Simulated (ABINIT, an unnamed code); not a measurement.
System: AlN, space group P6_3mc.

It takes space group P6_3mc (No. 186, hexagonal). Conventional cell: a = 3.111 Å, b = 3.111 Å, c = 4.988 Å, α = 90.00°, β = 90.00°, γ = 120.00°. Al has 4 N at 1.89 to 1.90 Å nearest. Nearest to N lie 4 Al at 1.89 to 1.90 Å. Farther neighbours and most contacts between anions are not listed.

```xyz
4
Lattice="3.1107 0.0000 0.0000 -1.5554 2.6940 0.0000 0.0000 0.0000 4.9883" Properties=species:S:1:pos:R:3 pbc="T T T"
Al    0.0000    1.7960   -0.0036
Al    1.5554    0.8980    2.4906
N     0.0000    1.7960    1.8991
N     1.5554    0.8980    4.3933
```

Method: DFT LDA, scalar-relativistic, plane waves, PseudoDojo norm-conserving pseudopotentials (ABINIT 10.8.3). Settings: cutoff 51 Ha, 9×9×4 k-mesh, ecutsm 3 Ha, nonlocal form spherical harmonics, fixed occupations, acoustic sum rule “1”, chneut 1.

The database entry behind the starting cell differs from later determinations by our own check (inner coordinate u about 0.002 short), so it need not match the best structure at ambient conditions.

**Question.** What does the calculation give for the static dielectric tensor (ions relaxed, fixed cell)?

With one main axis (hexagonal system), two principal values must be equal and the third, along that axis, is free. Polar modes add to the electronic screening, so the static value lies above ε∞ (4.47 on average), here by 4.20. The principal values of the static dielectric tensor (ions relaxed, fixed cell) are 8.17, 8.17 and 9.67.

Static dielectric tensor (ions relaxed, fixed cell):

```
8.17 0.00 0.00
0.00 8.17 0.00
0.00 0.00 9.67
```

Wall times in the study that this comes from, which may hold more runs than are used here (ABINIT, LDA, AlN, 4 atoms, k-mesh 9×9×4, cutoff 51 Ha), on shared hosts:

| run | hardware | wall time |
| --- | --- | --- |
| single point | 8 MPI ranks of Arm Neoverse N1 | 11 s |
| zone-centre linear response | 8 MPI ranks of Arm Neoverse N1 | 8.4 min |
| zone-centre analysis | 1 thread of Arm Neoverse N1 | 0.56 s |

Each time is that of one step. Some steps read the files of earlier runs, which need not all be listed here.

[Host names and launcher messages were left out of these logs when they were recorded.]

[Logs are printed without paths, hosts, clocks, repeated set-up lines and the standing remarks that a program may print on its own settings, such as how far it seeks lower states.]

[Hosts, paths, dates, database ids (printed as entryN), source tags and the programs' standing remarks are cut or masked in the printed files.]
